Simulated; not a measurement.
## FeO: parallel and opposed starts: cost of one run

LDA with U = 5.85 eV on Fe d; plane-wave spin-polarised DFT, collinear, default PAW files, self-consistent single point. The cell holds 8 atoms.

The shells start from the occupation matrices of the lowest run so far, in the hope that the orders share one orbital state.

This order needs a doubled cell of 8 atoms.

File input.yaml:

```yaml
crystal:
  lattice:
    - [5.364724, -3.04886, 0.0]
    - [5.364724, 0.0, 0.0]
    - [2.448051, -1.52443, 5.269449]
  atoms:
    - { symbol: Fe, position: [0.0, 0.0, 0.0], spin: 4.0 }
    - { symbol: Fe, position: [0.5, 0.0, 0.0], spin: -4.0 }
    - { symbol: Fe, position: [0.75, 0.0, 0.5], spin: 4.0 }
    - { symbol: Fe, position: [0.25, 0.0, 0.5], spin: -4.0 }
    - { symbol: O, position: [0.8721495, 0.664533, 0.255701] }
    - { symbol: O, position: [0.3721495, 0.664533, 0.255701] }
    - { symbol: O, position: [0.6278505, 0.335467, 0.744299] }
    - { symbol: O, position: [0.1278505, 0.335467, 0.744299] }
magnetization:
  spin_polarized: true
kpoints:
  mp_grid: { grid: [8, 8, 8] }
hamiltonian:
  xc: lda
  hubbard:
    occupation_matrices:
      a0_more:
        matrix:
          - [0.9963, -0.0003, 0.0, 0.001, 0.0]
          - [-0.0003, 0.9959, 0.0, -0.001, 0.0]
          - [0.0, 0.0, 0.9958, 0.0, 0.0014]
          - [0.001, -0.001, 0.0, 0.9968, 0.0]
          - [0.0, 0.0, 0.0014, 0.0, 0.9971]
      a0_less:
        matrix:
          - [0.5216, 0.2888, 0.0, -0.3733, 0.0]
          - [0.2888, 0.2406, 0.0, -0.1965, 0.0]
          - [0.0, 0.0, 0.1, 0.0, -0.037]
          - [-0.3733, -0.1965, 0.0, 0.354, 0.0]
          - [0.0, 0.0, -0.037, 0.0, 0.0542]
      a1_more:
        matrix:
          - [0.9917, -0.0009, 0.0, -0.001, 0.0]
          - [-0.0009, 0.9953, 0.0, 0.0016, 0.0]
          - [0.0, 0.0, 0.9959, 0.0, -0.0015]
          - [-0.001, 0.0016, 0.0, 0.9967, 0.0]
          - [0.0, 0.0, -0.0015, 0.0, 0.997]
      a1_less:
        matrix:
          - [0.8917, 0.1506, 0.0, 0.2329, 0.0]
          - [0.1506, 0.1191, 0.0, 0.0024, 0.0]
          - [0.0, 0.0, 0.0757, 0.0, 0.0339]
          - [0.2329, 0.0024, 0.0, 0.1266, 0.0]
          - [0.0, 0.0, 0.0339, 0.0, 0.0628]
    sites:
      - { site: 0, l: d, u_eff: 5.85, starting_ns: [{ spin: up, occupation_matrix: a0_more }, { spin: down, occupation_matrix: a0_less }] }
      - { site: 1, l: d, u_eff: 5.85, starting_ns: [{ spin: up, occupation_matrix: a0_less }, { spin: down, occupation_matrix: a0_more }] }
      - { site: 2, l: d, u_eff: 5.85, starting_ns: [{ spin: up, occupation_matrix: a1_more }, { spin: down, occupation_matrix: a1_less }] }
      - { site: 3, l: d, u_eff: 5.85, starting_ns: [{ spin: up, occupation_matrix: a1_less }, { spin: down, occupation_matrix: a1_more }] }
scf:
  occupations: { method: fermi_dirac, width: 0.05 }
  lower_state_search: "off"
checkpoint:
  write: ground.run
  compress: false
  write_wavefunctions: false
  write_every: 100000
```

Command:

```
> dft run input.yaml --threads 2 --pin off --max-ram 5120MiB --backend cpu --events-out ev --progress --plain --runs-dir out
```

The cutoff in use is 420 eV. For reference, a run of the same kind (4 atoms, 78 k-points, 32 bands, 837 plane waves and two spins; 15 SCF cycles) took 6.8 s and 0.45 GiB on the same hardware.

**Question.** How long does this run take on 2 threads of Arm Neoverse V2, shared host, and how much memory does it need?

A cutoff of 420 eV is a sphere of radius 10.5 Å⁻¹, so a cell of 86 Å³ holds about V·G³/6π² = 1,684 plane waves. Symmetry cuts the 8×8×8 mesh from 512 to 150 points. The run has 150 k-points, 63 bands, 1,681 plane waves and two spins. Taking the work of a cycle as k-points × spins × bands × plane waves, that is 7.6 times the reference, or 51 s at the reference's 15 cycles. The run needed 39 SCF cycles, which makes it about 2.2 min. One copy of the wavefunctions takes 0.47 GiB at 16 bytes a coefficient, against 0.062 GiB in the reference; grids, projectors and work arrays come on top. Measured: about 2.2 min, with a peak of 1.2 GiB. The estimate holds within 25 %.

[Logs and program files are shortened in this print: banners, set-up blocks, solver, clock and traceback lines can be left out without a mark of their own.]

[Logs are printed without paths, hosts, clocks, repeated set-up lines and the standing remarks that a program may print on its own settings, such as how far it seeks lower states.]

[Hosts, paths, dates, database ids (printed as entryN), source tags and the programs' standing remarks are cut or masked in the printed files.]

[Where a cell is said to come from a database of computed structures, the database is the Materials Project.]
